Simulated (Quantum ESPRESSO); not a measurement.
**TiO2, anatase: the electronic dielectric constant against pressure**

How does ε∞, from linear response (ph.x, fixed occupations, ions clamped), follow the pressure?

Calculated with Quantum ESPRESSO 7.5, PBEsol, GBRV 1.5 ultrasoft potentials, cutoff 680 eV, Fermi–Dirac smearing 0.02 eV, k-mesh 10×10×10, no spin polarisation, no spin-orbit coupling.

Reference cell, relaxed at zero pressure with PBEsol (I4_1/amd): a = 5.4670 Å, b = 5.4670 Å, c = 5.4670 Å, α = 139.64°, β = 139.64°, γ = 58.40°.

```
atom       x       y       z
  Ti  0.0000  0.0000  0.0000
  Ti  0.7500  0.2500  0.5000
   O  0.2077  0.2077  0.0000
   O  0.9577  0.4577  0.5000
   O  0.5423  0.0423  0.5000
   O  0.7923  0.7923  0.0000
```

| pressure (GPa) | V (Å³/atom) | ε_xx | ε_yy | ε_zz | mean | gap (eV) |
| --- | --- | --- | --- | --- | --- | --- |
| −4 | 11.577 | 6.852 | 6.852 | 6.327 | 6.677 | 2.124 |
| 0 | 11.317 | 6.848 | 6.848 | 6.274 | 6.657 | 2.100 |
| 5 | 11.016 | 6.859 | 6.859 | 6.222 | 6.647 | 2.056 |
| 10 | 10.737 | 6.891 | 6.891 | 6.185 | 6.655 | 1.999 |
| 20 | 10.234 | 7.005 | 7.005 | 6.153 | 6.721 | 1.875 |
| 30 | 9.798 | 7.178 | 7.178 | 6.180 | 6.845 | 1.737 |

**Question.** Give the mean ε∞ and the long-wavelength refractive index at x = 15, a row left out above (x is the first column).

Least squares with ε = e0 + e1 x + e2 x² gives e0 = 6.6573, e1 = −0.0033759 and e2 = 0.0003222. At x = 15 this is 6.679, so n = √ε = 2.584 as an average over directions. The run itself gives 6.680, so the estimate misses by 0.001, a rounding's worth.

Along the table the mean ε∞ doesn't follow the smallest gap simply. Semilocal functionals tend to give ε∞ too large, the k-mesh wasn't converged for it (a zone-centred mesh of this size overestimates it where the gap is small), and polar lattice vibrations add to the static constant, which isn't calculated here.

Measured cost of this study's runs, whether or not they are used above (Quantum ESPRESSO's pw.x, PBEsol, TiO2, 6 atoms, k-mesh 10×10×10, cutoff 680.3 eV), all on 8 MPI ranks of Arm Neoverse V1, shared host:

| run | runs | wall time |
| --- | --- | --- |
| cell relaxation | 1 | 1.8 min |
| cell relaxation, bands at fixed density and linear response | 7 | 11 to 15 min each |

[Logs are printed without paths, hosts, clocks, repeated set-up lines and the standing remarks that a program may print on its own settings, such as how far it seeks lower states.]
